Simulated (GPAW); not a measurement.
## SnTe (Fm-3m): changed settings of a GW run in GPAW

What do changed inputs do to GW on SnTe (Fm-3m)?

Method: PBE and many-body steps on it, plane waves, in GPAW 26.7.0.

The database entry behind the starting cell differs from later determinations by our own check (about 0.3 % short), so it need not match the best structure at ambient conditions.

## (1) The structure

It takes space group Fm-3m (No. 225, cubic). Conventional cell: a = 6.302 Å, b = 6.302 Å, c = 6.302 Å, α = 90.00°, β = 90.00°, γ = 90.00°. Nearest to Sn lie 6 Te at 3.15 Å. Nearest to Te lie 6 Sn at 3.15 Å. Farther neighbours and most contacts between anions are not listed.

Structure file:

```cif
data_structure
_symmetry_space_group_name_H-M 'P 1'
_symmetry_Int_Tables_number 1
_cell_length_a 4.4560
_cell_length_b 4.4560
_cell_length_c 4.4560
_cell_angle_alpha 60.000
_cell_angle_beta 60.000
_cell_angle_gamma 60.000
_cell_volume 62.56
loop_
_atom_site_label
_atom_site_type_symbol
_atom_site_fract_x
_atom_site_fract_y
_atom_site_fract_z
_atom_site_occupancy
Sn1 Sn 0.00000 0.00000 0.00000 1
Te2 Te 0.50000 0.50000 0.50000 1
```

The cell and positions come from the Crystallography Open Database and are kept as given unless a step says otherwise. Spin-orbit coupling is left out unless a step names it.

## (2) Base

This step: GPAW 26.7.0; G0W0 on PBE, plane waves, PAW.

G0W0 replaces the xc potential by the self-energy, built once from these orbitals. Only a window of levels is corrected, while the sums run over the empty bands that the input names.

Contents of run.py:

```python
import json
import numpy as np
from gpaw.mpi import world
from gpaw.response.g0w0 import G0W0

gw = G0W0('full.gpw',
    filename='gw',
    kpts=[0, 7],
    bands=(8, 12),
    ecut=150,
    nbands=260,
    integrate_gamma='WS',
    ppa=True)
gw.calculate()
res = {mode: {k: v for k, v in r.items() if k != 'sigma_eskwn'}
       for mode, r in gw.all_results.items()}

if world.rank == 0:
    with open('result.json', 'w') as f:
        json.dump(res, f, default=lambda x: x.tolist())
```

On the command line:

```bash
mpirun -n 8 gpaw python run.py
```

Numbers of over 12 decimals in the logs are rounded to 6 here.

Log:

```text
Using integrator: PointIntegrator
FrequencyGridDescriptor(from 0.000+0.000j to 0.000+27.211j eV, 2 points)
Nonperiodic BCs:  [False False False]
Using integrator: PointIntegrator
FrequencyGridDescriptor(from 0.000+0.000j to 0.000+27.211j eV, 2 points)
Nonperiodic BCs:  [False False False]
  ___  _ _ _
 |   || | | |
 | | || | | |
 |__ ||_____|
 |___|

BZ k-points: Symmetries present (total): 48

  [... matrices ...]
64 k-points: 4 x 4 x 4 Monkhorst-Pack grid + [1/8,1/8,1/8]
8 k-points in the irreducible part of the Brillouin zone
       k-points in crystal coordinates                weights
   0:     0.00000000    0.00000000    0.00000000          1/64
   1:     0.25000000    0.25000000    0.00000000          6/64
   2:     0.25000000    0.25000000    0.25000000          8/64
   3:     0.50000000    0.25000000   -0.25000000          6/64
   4:     0.50000000    0.25000000    0.25000000         12/64
   5:     0.50000000    0.50000000    0.00000000          3/64
   6:     0.50000000    0.50000000    0.25000000         24/64
   7:     0.50000000    0.50000000    0.50000000          4/64

Distributing spins, k-points and bands (1 x 2 x 4) over 8 processes
Number of blocks: 1

Quasi particle states:
k-points (IBZ indices): [0, 7]
Band range: (8, 12)
  [... matrices ...]
Computational parameters:
Plane wave cut-off: 150 eV
Number of bands: 260
Coulomb cutoff: None
Broadening: 0.1 eV

fxc modes: GW
Kernel: RPA
Using Godby-Needs plasmon-pole approximation:
  Fitting energy: i*E0, E0 = 1.000 Hartree
Summing all q:

Calculating screened Coulomb potential
No Coulomb truncation
FrequencyGridDescriptor(from 0.000+0.000j to 0.000+27.211j eV, 2 points)
Removing empty qpoint cache files...

Calculating chi0 body with:
    Ground state adapter containing:
    Number of spins: 1
    Number of kpoints: 64
    Number of irreducible kpoints: 8
    Number of completely occupied states: 10
    Number of partially occupied states: 10
    Occupied states memory: 2.109375 M / cpu

    Linear response parametrization:
    q_c: [0.0, 0.0, 0.0]
    Number of frequency points: 2
    Planewave cutoff: 150.0
    Number of bands: 260
    Number of planewaves: 259
    Broadening (eta): 1e-06
    comm.size: 8
    kncomm.size: 8
    blockcomm.size: 1

    Memory estimate of potentially large arrays:
        chi0_wGG: 2.047150 M / cpu
Integrating chi0 body.

Symmetries of q_c:
    Direct symmetries (Uq -> q): 48
    Indirect symmetries (TUq -> q): 0
In total 48 allowed symmetries.

  [... matrices ...]
8 groups of equivalent kpoints. 87.5% reduction.

Integral kind: response function
Integrating chi0 head and wings.

Symmetries of q_c:
    Direct symmetries (Uq -> q): 48
    Indirect symmetries (TUq -> q): 0
In total 48 allowed symmetries.

  [... matrices ...]
8 groups of equivalent kpoints. 87.5% reduction.

Integral kind: response function wings

Calculating chi0 body with:
    Ground state adapter containing:
    Number of spins: 1
    Number of kpoints: 64
    Number of irreducible kpoints: 8
    Number of completely occupied states: 10
    Number of partially occupied states: 10
    Occupied states memory: 2.109375 M / cpu

    Linear response parametrization:
[... the further q-points ...]

Results:
f:      Occupation numbers
eps:     KS-eigenvalues [eV]
vxc:     KS vxc [eV]
exx:     Exact exchange [eV]
sigma:   Self-energies [eV]
dsigma:  Self-energy derivatives
Z:       Renormalization factors
qp:      QP-energies [eV]

k-point 0 (0): (0.000, 0.000, 0.000)                GW
band       f     eps     vxc     exx   sigma  dsigma       Z      qp
                                                                   GW
   8   1.000   4.305 -13.355 -15.236   1.423  -0.314   0.761   3.956
   9   1.000   4.305 -13.355 -15.236   1.423  -0.314   0.761   3.956
  10   0.000   9.802 -12.782  -7.997  -4.861  -0.334   0.750   9.745
  11   0.000   9.802 -12.782  -7.997  -4.861  -0.334   0.750   9.745

k-point 1 (7): (0.500, 0.500, 0.500)                GW
band       f     eps     vxc     exx   sigma  dsigma       Z      qp
                                                                   GW
   8   1.000   4.645 -13.655 -15.312   1.206  -0.305   0.766   4.299
   9   1.000   6.467 -11.454 -10.547  -1.174  -0.281   0.780   6.258
  10   0.000   6.573 -14.338 -12.059  -2.414  -0.289   0.776   6.467
  11   0.000   6.817 -11.564  -8.539  -3.339  -0.290   0.775   6.574
```

The job ended after 75 s (8 MPI ranks of Intel Xeon at 2.60GHz (Ice Lake), shared host; peak memory 2.6 GiB; 10 min of CPU time).

Numbers from this step:

| Item | Value |
| --- | --- |
| G0W0 gap on the points computed | 0.2085 eV |
| least direct G0W0 gap on the computed points | 0.2085 eV |
| Z at the valence top | 0.7804 |
| Z at the conduction bottom | 0.7760 |
| starting gap on the mesh | 0.1055 eV |
| k of the valence top | 0.5, 0.5, 0.5 |
| k of the conduction bottom | 0.5, 0.5, 0.5 |

The gap on the mesh goes from 0.11 eV to 0.21 eV, a correction of +0.10 eV.

## (3) Fewer bands

run.py, as its differences from that of step 2:

```diff
@@ -10,3 +10,3 @@
     ecut=150,
-    nbands=260,
+    nbands=20,
     integrate_gamma='WS',
```

On the command line:

```bash
mpirun -n 8 gpaw python run.py
```

Log:

```text
Using integrator: PointIntegrator
FrequencyGridDescriptor(from 0.000+0.000j to 0.000+27.211j eV, 2 points)
Nonperiodic BCs:  [False False False]
Using integrator: PointIntegrator
FrequencyGridDescriptor(from 0.000+0.000j to 0.000+27.211j eV, 2 points)
Nonperiodic BCs:  [False False False]
  ___  _ _ _
 |   || | | |
 | | || | | |
 |__ ||_____|
 |___|

BZ k-points: Symmetries present (total): 48

  [... matrices ...]
64 k-points: 4 x 4 x 4 Monkhorst-Pack grid + [1/8,1/8,1/8]
8 k-points in the irreducible part of the Brillouin zone
       k-points in crystal coordinates                weights
   0:     0.00000000    0.00000000    0.00000000          1/64
   1:     0.25000000    0.25000000    0.00000000          6/64
   2:     0.25000000    0.25000000    0.25000000          8/64
[...]
6:     0.50000000    0.50000000    0.25000000         24/64
   7:     0.50000000    0.50000000    0.50000000          4/64

Distributing spins, k-points and bands (1 x 2 x 4) over 8 processes
Number of blocks: 1

Quasi particle states:
k-points (IBZ indices): [0, 7]
Band range: (8, 12)
  [... matrices ...]
Computational parameters:
Plane wave cut-off: 150 eV
Number of bands: 20
Coulomb cutoff: None
Broadening: 0.1 eV

fxc modes: GW
Kernel: RPA
Using Godby-Needs plasmon-pole approximation:
  Fitting energy: i*E0, E0 = 1.000 Hartree
Summing all q:

Calculating screened Coulomb potential
No Coulomb truncation
FrequencyGridDescriptor(from 0.000+0.000j to 0.000+27.211j eV, 2 points)
Removing empty qpoint cache files...

Calculating chi0 body with:
    Ground state adapter containing:
    Number of spins: 1
    Number of kpoints: 64
    Number of irreducible kpoints: 8
    Number of completely occupied states: 10
    Number of partially occupied states: 10
[...]
Number of frequency points: 2
    Planewave cutoff: 150.0
    Number of bands: 20
    Number of planewaves: 259
    Broadening (eta): 1e-06
    comm.size: 8
    kncomm.size: 8
    blockcomm.size: 1

    Memory estimate of potentially large arrays:
        chi0_wGG: 2.047150 M / cpu
Integrating chi0 body.

Symmetries of q_c:
    Direct symmetries (Uq -> q): 48
    Indirect symmetries (TUq -> q): 0
In total 48 allowed symmetries.

  [... matrices ...]
8 groups of equivalent kpoints. 87.5% reduction.

Integral kind: response function
Integrating chi0 head and wings.

Symmetries of q_c:
    Direct symmetries (Uq -> q): 48
    Indirect symmetries (TUq -> q): 0
In total 48 allowed symmetries.

  [... matrices ...]
8 groups of equivalent kpoints. 87.5% reduction.

Integral kind: response function wings

Calculating chi0 body with:
    Ground state adapter containing:
    Number of spins: 1
    Number of kpoints: 64
    Number of irreducible kpoints: 8
    Number of completely occupied states: 10
    Number of partially occupied states: 10
    Occupied states memory: 2.109375 M / cpu

    Linear response parametrization:
[... the further q-points ...]

Results:
f:      Occupation numbers
eps:     KS-eigenvalues [eV]
vxc:     KS vxc [eV]
exx:     Exact exchange [eV]
sigma:   Self-energies [eV]
dsigma:  Self-energy derivatives
Z:       Renormalization factors
qp:      QP-energies [eV]

k-point 0 (0): (0.000, 0.000, 0.000)                GW
band       f     eps     vxc     exx   sigma  dsigma       Z      qp
                                                                   GW
   8   1.000   4.305 -13.355 -15.236   2.773  -0.315   0.761   4.983
   9   1.000   4.305 -13.355 -15.236   2.772  -0.315   0.761   4.983
  10   0.000   9.802 -12.782  -7.997  -3.215  -0.338   0.748  10.975
[...]
k-point 1 (7): (0.500, 0.500, 0.500)                GW
band       f     eps     vxc     exx   sigma  dsigma       Z      qp
                                                                   GW
[...]
10   0.000   6.573 -14.338 -12.059  -0.953  -0.276   0.784   7.611
  11   0.000   6.817 -11.564  -8.539  -1.965  -0.276   0.784   7.648
```

Run time: 14 s. Hardware: 8 MPI ranks; peak memory 2.2 GiB; 1.8 min of CPU time.

Numbers from this step:

| Property | Result |
| --- | --- |
| G0W0 gap on the points computed | 0.3894 eV |
| least direct G0W0 gap on the computed points | 0.3894 eV |
| Z at the valence top | 0.7877 |
| Z at the conduction bottom | 0.7837 |
| starting gap on the mesh | 0.1055 eV |
| k of the valence top | 0.5, 0.5, 0.5 |
| k of the conduction bottom | 0.5, 0.5, 0.5 |

## (4) Treatment of q = 0

run.py, as its differences from that of step 3:

```diff
@@ -10,4 +10,4 @@
     ecut=150,
-    nbands=20,
-    integrate_gamma='WS',
+    nbands=260,
+    integrate_gamma='sphere',
     ppa=True)
```

On the command line:

```bash
mpirun -n 8 gpaw python run.py
```

Log:

```text
Using integrator: PointIntegrator
FrequencyGridDescriptor(from 0.000+0.000j to 0.000+27.211j eV, 2 points)
Nonperiodic BCs:  [False False False]
Using integrator: PointIntegrator
FrequencyGridDescriptor(from 0.000+0.000j to 0.000+27.211j eV, 2 points)
Nonperiodic BCs:  [False False False]
  ___  _ _ _
 |   || | | |
 | | || | | |
 |__ ||_____|
 |___|

BZ k-points: Symmetries present (total): 48

  [... matrices ...]
64 k-points: 4 x 4 x 4 Monkhorst-Pack grid + [1/8,1/8,1/8]
8 k-points in the irreducible part of the Brillouin zone
[...]
GW
   8   1.000   4.305 -13.355 -15.236   1.293  -0.305   0.766   3.855
   9   1.000   4.305 -13.355 -15.236   1.293  -0.305   0.766   3.855
  10   0.000   9.802 -12.782  -7.997  -4.690  -0.324   0.755   9.874
[...]
k-point 1 (7): (0.500, 0.500, 0.500)                GW
band       f     eps     vxc     exx   sigma  dsigma       Z      qp
                                                                   GW
[...]
10   0.000   6.573 -14.338 -12.059  -2.468  -0.281   0.780   6.424
  11   0.000   6.817 -11.564  -8.539  -3.302  -0.283   0.780   6.601
```

Elapsed: 73 s, on 8 MPI ranks; peak memory 2.7 GiB; 9.7 min of CPU time.

This step gave:

| Item | Value |
| --- | --- |
| G0W0 gap on the points computed | 0.1024 eV |
| least direct G0W0 gap on the computed points | 0.1024 eV |
| starting gap on the mesh | 0.1055 eV |
| k of the valence top | 0.5, 0.5, 0.5 |
| k of the conduction bottom | 0.5, 0.5, 0.5 |

Against G0W0 in GPAW (4×4×4 mesh, 260 bands, screening to 150 eV, Godby-Needs plasmon pole), the gap moves by −0.106 eV.

## (5) Low response cutoff

run.py, as its differences from that of step 4:

```diff
@@ -9,5 +9,5 @@
     bands=(8, 12),
-    ecut=150,
+    ecut=30,
     nbands=260,
-    integrate_gamma='sphere',
+    integrate_gamma='WS',
     ppa=True)
```

On the command line:

```bash
mpirun -n 8 gpaw python run.py
```

Log:

```text
Using integrator: PointIntegrator
FrequencyGridDescriptor(from 0.000+0.000j to 0.000+27.211j eV, 2 points)
Nonperiodic BCs:  [False False False]
Using integrator: PointIntegrator
FrequencyGridDescriptor(from 0.000+0.000j to 0.000+27.211j eV, 2 points)
Nonperiodic BCs:  [False False False]
  ___  _ _ _
 |   || | | |
 | | || | | |
 |__ ||_____|
 |___|

BZ k-points: Symmetries present (total): 48

  [... matrices ...]
64 k-points: 4 x 4 x 4 Monkhorst-Pack grid + [1/8,1/8,1/8]
8 k-points in the irreducible part of the Brillouin zone
       k-points in crystal coordinates                weights
   0:     0.00000000    0.00000000    0.00000000          1/64
   1:     0.25000000    0.25000000    0.00000000          6/64
   2:     0.25000000    0.25000000    0.25000000          8/64
[...]
6:     0.50000000    0.50000000    0.25000000         24/64
   7:     0.50000000    0.50000000    0.50000000          4/64

Distributing spins, k-points and bands (1 x 2 x 4) over 8 processes
Number of blocks: 1

Quasi particle states:
k-points (IBZ indices): [0, 7]
Band range: (8, 12)
  [... matrices ...]
Computational parameters:
Plane wave cut-off: 30 eV
Number of bands: 260
Coulomb cutoff: None
Broadening: 0.1 eV

fxc modes: GW
Kernel: RPA
Using Godby-Needs plasmon-pole approximation:
  Fitting energy: i*E0, E0 = 1.000 Hartree
Summing all q:

Calculating screened Coulomb potential
No Coulomb truncation
FrequencyGridDescriptor(from 0.000+0.000j to 0.000+27.211j eV, 2 points)
Removing empty qpoint cache files...

Calculating chi0 body with:
    Ground state adapter containing:
    Number of spins: 1
    Number of kpoints: 64
    Number of irreducible kpoints: 8
    Number of completely occupied states: 10
    Number of partially occupied states: 10
[...]
Number of frequency points: 2
    Planewave cutoff: 30.0
    Number of bands: 260
    Number of planewaves: 15
    Broadening (eta): 1e-06
    comm.size: 8
    kncomm.size: 8
    blockcomm.size: 1

    Memory estimate of potentially large arrays:
        chi0_wGG: 0.00686646 M / cpu
Integrating chi0 body.

Symmetries of q_c:
    Direct symmetries (Uq -> q): 48
    Indirect symmetries (TUq -> q): 0
In total 48 allowed symmetries.

  [... matrices ...]
8 groups of equivalent kpoints. 87.5% reduction.

Integral kind: response function
Integrating chi0 head and wings.

Symmetries of q_c:
    Direct symmetries (Uq -> q): 48
    Indirect symmetries (TUq -> q): 0
In total 48 allowed symmetries.

  [... matrices ...]
8 groups of equivalent kpoints. 87.5% reduction.

Integral kind: response function wings

Calculating chi0 body with:
    Ground state adapter containing:
    Number of spins: 1
    Number of kpoints: 64
    Number of irreducible kpoints: 8
    Number of completely occupied states: 10
    Number of partially occupied states: 10
    Occupied states memory: 2.109375 M / cpu

    Linear response parametrization:
[... the further q-points ...]

Results:
f:      Occupation numbers
eps:     KS-eigenvalues [eV]
vxc:     KS vxc [eV]
exx:     Exact exchange [eV]
sigma:   Self-energies [eV]
dsigma:  Self-energy derivatives
Z:       Renormalization factors
qp:      QP-energies [eV]

k-point 0 (0): (0.000, 0.000, 0.000)                GW
band       f     eps     vxc     exx   sigma  dsigma       Z      qp
                                                                   GW
   8   1.000   4.305 -13.355 -15.236   2.047  -0.297   0.771   4.433
   9   1.000   4.305 -13.355 -15.236   2.048  -0.297   0.771   4.434
  10   0.000   9.802 -12.782  -7.997  -4.323  -0.310   0.763  10.154
[...]
k-point 1 (7): (0.500, 0.500, 0.500)                GW
band       f     eps     vxc     exx   sigma  dsigma       Z      qp
                                                                   GW
[...]
10   0.000   6.573 -14.338 -12.059  -1.802  -0.273   0.786   6.947
  11   0.000   6.817 -11.564  -8.539  -2.869  -0.278   0.782   6.939
```

It took 33 s on 8 MPI ranks; peak memory 2.8 GiB; 4.4 min of CPU time.

Numbers from this step:

| Quantity | Value |
| --- | --- |
| G0W0 gap on the points computed | 0.4206 eV |
| least direct G0W0 gap on the computed points | 0.4206 eV |
| Z at the valence top | 0.7860 |
| Z at the conduction bottom | 0.7825 |
| starting gap on the mesh | 0.1055 eV |
| k of the valence top | 0.5, 0.5, 0.5 |
| k of the conduction bottom | 0.5, 0.5, 0.5 |

## (6) Fit frequency of the plasmon pole

run.py, as its differences from that of step 5:

```diff
@@ -9,6 +9,7 @@
     bands=(8, 12),
-    ecut=30,
+    ecut=150,
     nbands=260,
     integrate_gamma='WS',
-    ppa=True)
+    ppa=True,
+    E0=10.0)
 gw.calculate()
```

On the command line:

```bash
mpirun -n 8 gpaw python run.py
```

Log:

```text
Using integrator: PointIntegrator
FrequencyGridDescriptor(from 0.000+0.000j to 0.000+10.000j eV, 2 points)
Nonperiodic BCs:  [False False False]
Using integrator: PointIntegrator
FrequencyGridDescriptor(from 0.000+0.000j to 0.000+10.000j eV, 2 points)
Nonperiodic BCs:  [False False False]
  ___  _ _ _
 |   || | | |
 | | || | | |
 |__ ||_____|
 |___|

BZ k-points: Symmetries present (total): 48

  [... matrices ...]
64 k-points: 4 x 4 x 4 Monkhorst-Pack grid + [1/8,1/8,1/8]
8 k-points in the irreducible part of the Brillouin zone
[...]
GW
   8   1.000   4.305 -13.355 -15.236   1.645  -0.367   0.731   4.132
   9   1.000   4.305 -13.355 -15.236   1.645  -0.367   0.731   4.132
  10   0.000   9.802 -12.782  -7.997  -4.690  -0.397   0.716   9.870
[...]
k-point 1 (7): (0.500, 0.500, 0.500)                GW
band       f     eps     vxc     exx   sigma  dsigma       Z      qp
                                                                   GW
[...]
10   0.000   6.573 -14.338 -12.059  -2.204  -0.328   0.753   6.628
  11   0.000   6.817 -11.564  -8.539  -3.133  -0.329   0.753   6.736
```

Wall time 74 s (8 MPI ranks); peak memory 2.8 GiB.

Numbers from this step:

| Quantity | Value |
| --- | --- |
| G0W0 gap on the points computed | 0.2076 eV |
| least direct G0W0 gap on the computed points | 0.2076 eV |
| starting gap on the mesh | 0.1055 eV |
| k of the valence top | 0.5, 0.5, 0.5 |
| k of the conduction bottom | 0.5, 0.5, 0.5 |

Against G0W0 in GPAW (4×4×4 mesh, 260 bands, screening to 150 eV, Godby-Needs plasmon pole), the gap moves by −0.001 eV.

(Continued in part 2 of 2.)

[Paths, hosts, dates, memory and timing lines, banners, echoed tables and standing remarks are left out of the program output.]

[Logs are printed without paths, hosts, clocks, repeated set-up lines and the standing remarks that a program may print on its own settings, such as how far it seeks lower states.]

[Runs of the session that timed out or met a known fault of the program may be left out.]

[Hosts, paths, dates, database ids (printed as entryN), source tags and the programs' standing remarks are cut or masked in the printed files.]
